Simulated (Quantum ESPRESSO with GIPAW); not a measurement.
# Strain and the 17O shielding in ZrO2

GIPAW runs (PBEsol, plane-wave PAW from pslibrary 1.0.0 recipes, cutoffs 55 and 330 Ry, one 4×4×6 mesh for all shielding runs; Quantum ESPRESSO with GIPAW, a patched development version; no spin-orbit coupling, no macroscopic shape term) on ZrO2, space group P4_2/mnm before straining. The cell below is strained equally along all axes, and the atoms are relaxed in pw.x at each strain, zero included.

```xyz
6
Lattice="4.8677 0.0000 0.0000 0.0000 4.8677 0.0000 0.0000 0.0000 3.2588" Properties=species:S:1:pos:R:3 pbc="T T T"
Zr    2.4339    2.4339    1.6294
Zr    0.0000    0.0000    0.0000
O     1.4891    3.3786    0.0000
O     3.9230    3.9230    1.6294
O     0.9447    0.9447    1.6294
O     3.3786    1.4891    0.0000
```

The cell is a computed entry of the Materials Project; it need not be the form that is stable at ambient conditions.

The bonds are those of O (atom 3; bound to Zr3). One row is withheld.

| strain (%) | mean bond (Å) | σ_iso Zr (ppm) | σ_iso O (ppm) | span O (ppm) |
| --- | --- | --- | --- | --- |
| -2 | 2.0653 | 1668.31 | -182.44 | 287.7 |
| -1.5 | 2.0757 | ? | ? | ? |
| -1 | 2.0860 | 1655.57 | -190.09 | 277.8 |
| 0 | 2.1067 | 1640.18 | -198.50 | 267.8 |
| +1 | 2.1273 | 1622.21 | -207.53 | 255.5 |
| +2 | 2.1479 | 1601.43 | -217.33 | 242.6 |

**Task.** Fit σ_iso of O against strain, judge whether a straight line is enough, and predict the withheld row at -1.5 %.

1. With n = 5: Σx = 0.000, Σy = -995.89, Σx² = 10.0000, Σxy = -87.220.

2. Slope b = (nΣxy − ΣxΣy)/(nΣx² − (Σx)²) = -8.72 ppm per %, intercept a = (Σy − bΣx)/n = -199.18 ppm.

3. Residuals (run less line), in the order of the table: -0.71, +0.37, +0.68, +0.37, -0.71 ppm. They bend in one sense; the largest is 2.0 % of the range of σ, so a quadratic term is needed: σ = -198.48 − 8.722 x − 0.351 x², with residuals of 0.02 ppm or less.

4. At -1.5 % (inside the fitted range) the line gives -186.09 ppm and the parabola -186.18 ppm.

5. The run gives:

| strain (%) | mean bond (Å) | σ_iso Zr (ppm) | σ_iso O (ppm) | span O (ppm) |
| --- | --- | --- | --- | --- |
| -1.5 | 2.0757 | 1662.24 | -186.16 | 282.8 |

Prediction less run: the line misses by +0.06 ppm, the parabola by -0.02 ppm. By the parabola, a strain of +1 % changes σ of O by -9.07 ppm and one of −1 % by +8.37 ppm; the mean slope is -8.72 ppm per %, or 4.2 ppm for 0.01 Å of mean bond length. The shift moves the opposite way, scaled by the slope of a reference line. Over the table σ of Zr goes from 1668.31 to 1601.43 ppm. Zero strain is the database's lattice with relaxed atoms, not this functional's rest cell, and neither cutoff nor mesh was tested for the slopes. The omitted shape term, common to all sites, changes with strain too. This build of gipaw.x prints that it is not audited and that its numbers are no references by themselves. The relaxations ran on cheaper settings and stop at small residual forces, which adds noise that small residuals can't be told from. 17O is quadrupolar, so a real line also moves with the field gradient, which is not computed here. pw.x warned of eigenvalues not converged in some cycles of these runs, which then met the threshold.

Measured cost of this study's runs, whether or not they are used above (PBEsol, ZrO2, 6 atoms, k-mesh 4×4×6, cutoff 55 Ry), all on 4 MPI ranks of Arm Neoverse N1, shared host:

| program | run | runs | wall time |
| --- | --- | --- | --- |
| Quantum ESPRESSO's pw.x | SCF | 6 | 1.9 to 3.4 min each |
| Quantum ESPRESSO's gipaw.x | NMR shieldings | 6 | 9.9 to 11 min each |

Each time is that of one step. Some steps read the files of earlier runs, which need not all be listed here.

[Banner, clock, file and message-heading lines were taken out of the pw.x and gipaw.x logs.]

[Logs are printed without paths, hosts, clocks, repeated set-up lines and the standing remarks that a program may print on its own settings, such as how far it seeks lower states.]

[Hosts, paths, dates, database ids (printed as entryN), source tags and the programs' standing remarks are cut or masked in the printed files.]

[This study's Quantum ESPRESSO runs used a patched development version (8.0dev).]
